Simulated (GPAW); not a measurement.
Consider P (Cmce).

```xyz
4
Lattice="1.6582 -5.2420 0.0000 1.6582 5.2420 0.0000 0.0000 0.0000 4.3793" Properties=species:S:1:pos:R:3 pbc="T T T"
P     1.6582    1.0654    1.8363
P     1.6582    4.1766    4.0260
P     1.6582   -1.0654    2.5430
P     1.6582   -4.1766    0.3533
```

Absorber: atom 1, with 2 P at 2.22 Å and 1 P at 2.24 Å (distorted pyramidal, site symmetry m). Method: GPAW, PBE, excited-electron core hole (neutral cell), 8-atom cell with 5.5 Å between holes, 4×4×4 k points, dipole transitions, Gaussian full width 0.9 eV up to 4 eV, rising linearly to 3.5 eV at 25 eV.

**Question.** What does the P K edge look like?

Main maxima up to 24 eV above the zero (height): 1.1 eV (2.73), 6.0 eV (0.76), 10.8 eV (0.90) and 16.3 eV (0.89). A K edge sees empty p states on the absorber. The total-energy difference is 2156.40 eV. One term is added: -15.96 eV, since the hole is spin-paired here and a spin-polarised one costs that much less in the free atom (computed apart). The photon energy is then 2140.44 eV. The functional leaves an error of a few eV in such absolute values.

The P K spectrum (energy from the lowest empty level; intensity scaled to a mean of 1 over the first 20 eV; polarised curves are means over the symmetry-equivalent atoms):

| E (eV) | isotropic | ε ∥ x | ε ∥ y | ε ∥ z |
| --- | --- | --- | --- | --- |
| -2.00 | 0.00 | 0.00 | 0.00 | 0.00 |
| -1.25 | 0.00 | 0.00 | 0.00 | 0.00 |
| -0.50 | 0.30 | 0.39 | 0.19 | 0.32 |
| 0.25 | 1.96 | 2.28 | 1.61 | 2.00 |
| 1.00 | 2.71 | 3.22 | 2.38 | 2.52 |
| 1.75 | 2.27 | 2.68 | 1.79 | 2.34 |
| 2.50 | 1.44 | 1.47 | 1.40 | 1.45 |
| 3.25 | 1.34 | 1.36 | 1.13 | 1.52 |
| 4.00 | 0.78 | 0.86 | 0.79 | 0.69 |
| 4.75 | 0.69 | 0.73 | 0.77 | 0.57 |
| 5.50 | 0.71 | 0.60 | 0.77 | 0.76 |
| 6.25 | 0.74 | 0.61 | 0.79 | 0.83 |
| 7.00 | 0.67 | 0.60 | 0.75 | 0.67 |
| 7.75 | 0.68 | 0.70 | 0.71 | 0.62 |
| 8.50 | 0.69 | 0.73 | 0.68 | 0.64 |
| 9.25 | 0.69 | 0.72 | 0.67 | 0.69 |
| 10.00 | 0.81 | 0.78 | 0.83 | 0.84 |
| 10.75 | 0.90 | 0.82 | 1.01 | 0.87 |
| 11.50 | 0.86 | 0.83 | 0.95 | 0.80 |
| 12.25 | 0.84 | 0.88 | 0.84 | 0.81 |
| 13.00 | 0.86 | 0.90 | 0.83 | 0.84 |
| 13.75 | 0.83 | 0.87 | 0.79 | 0.84 |
| 14.50 | 0.81 | 0.85 | 0.72 | 0.88 |
| 15.25 | 0.84 | 0.86 | 0.71 | 0.97 |
| 16.00 | 0.88 | 0.89 | 0.75 | 1.00 |
| 16.75 | 0.88 | 0.90 | 0.81 | 0.92 |
| 17.50 | 0.84 | 0.88 | 0.86 | 0.79 |
| 18.25 | 0.80 | 0.83 | 0.88 | 0.71 |
| 19.00 | 0.78 | 0.78 | 0.87 | 0.70 |
| 19.75 | 0.77 | 0.78 | 0.82 | 0.71 |
| 20.50 | 0.76 | 0.81 | 0.76 | 0.72 |
| 21.25 | 0.75 | 0.82 | 0.71 | 0.74 |
| 22.00 | 0.73 | 0.78 | 0.68 | 0.74 |
| 22.75 | 0.70 | 0.71 | 0.65 | 0.73 |
| 23.50 | 0.66 | 0.64 | 0.62 | 0.71 |
| 24.25 | 0.63 | 0.60 | 0.59 | 0.70 |
| 25.00 | 0.62 | 0.60 | 0.56 | 0.69 |
| 25.75 | 0.62 | 0.61 | 0.55 | 0.69 |
| 26.50 | 0.61 | 0.62 | 0.54 | 0.68 |
| 27.25 | 0.59 | 0.61 | 0.53 | 0.64 |
| 28.00 | 0.56 | 0.57 | 0.53 | 0.58 |
| 28.75 | 0.54 | 0.54 | 0.54 | 0.53 |

The unit cell's mesh shows no gap over 0.35 eV. That is right for a metallic compound; for a small-gap or correlated insulator it would be the fault of the functional or of the assumed magnetic order, and the hole would be screened too well. The holes are only 5.5 Å apart, so the shape is probably not converged with cell size; no larger cell was run here. The mesh is coarse (0.31 Å⁻¹ between points), so small maxima may be mesh ripples. The structure is a published determination, not relaxed.

Run times and hardware (GPAW, PBE, P, cutoff 430 eV), all on 2 MPI ranks of Arm Neoverse V1, shared host:

| run | atoms | k-mesh | spectrum's k-mesh | empty bands | core hole | wall time |
| --- | --- | --- | --- | --- | --- | --- |
| SCF | 4 | 8×8×6 | – | – | – | 41 s |
| core-level spectrum | 8 | 3×3×3 | 4×4×4 | 94 | XCH | 2.9 min |

[Banner, clock and machine lines of the logs are left out without a mark of their own.]

[Logs are printed without paths, hosts, clocks, repeated set-up lines and the standing remarks that a program may print on its own settings, such as how far it seeks lower states.]

[Hosts, paths, dates, database ids (printed as entryN), source tags and the programs' standing remarks are cut or masked in the printed files.]

[Lists of maxima count a maximum above −3 eV only where it reaches 4 % of the highest in the window and stands out from its surroundings by 2 % of it (1.5 % where it reaches 55 %); shoulders and weaker maxima are passed over, and of the rest the first, up to two pre-edge ones and the few strongest are named.]
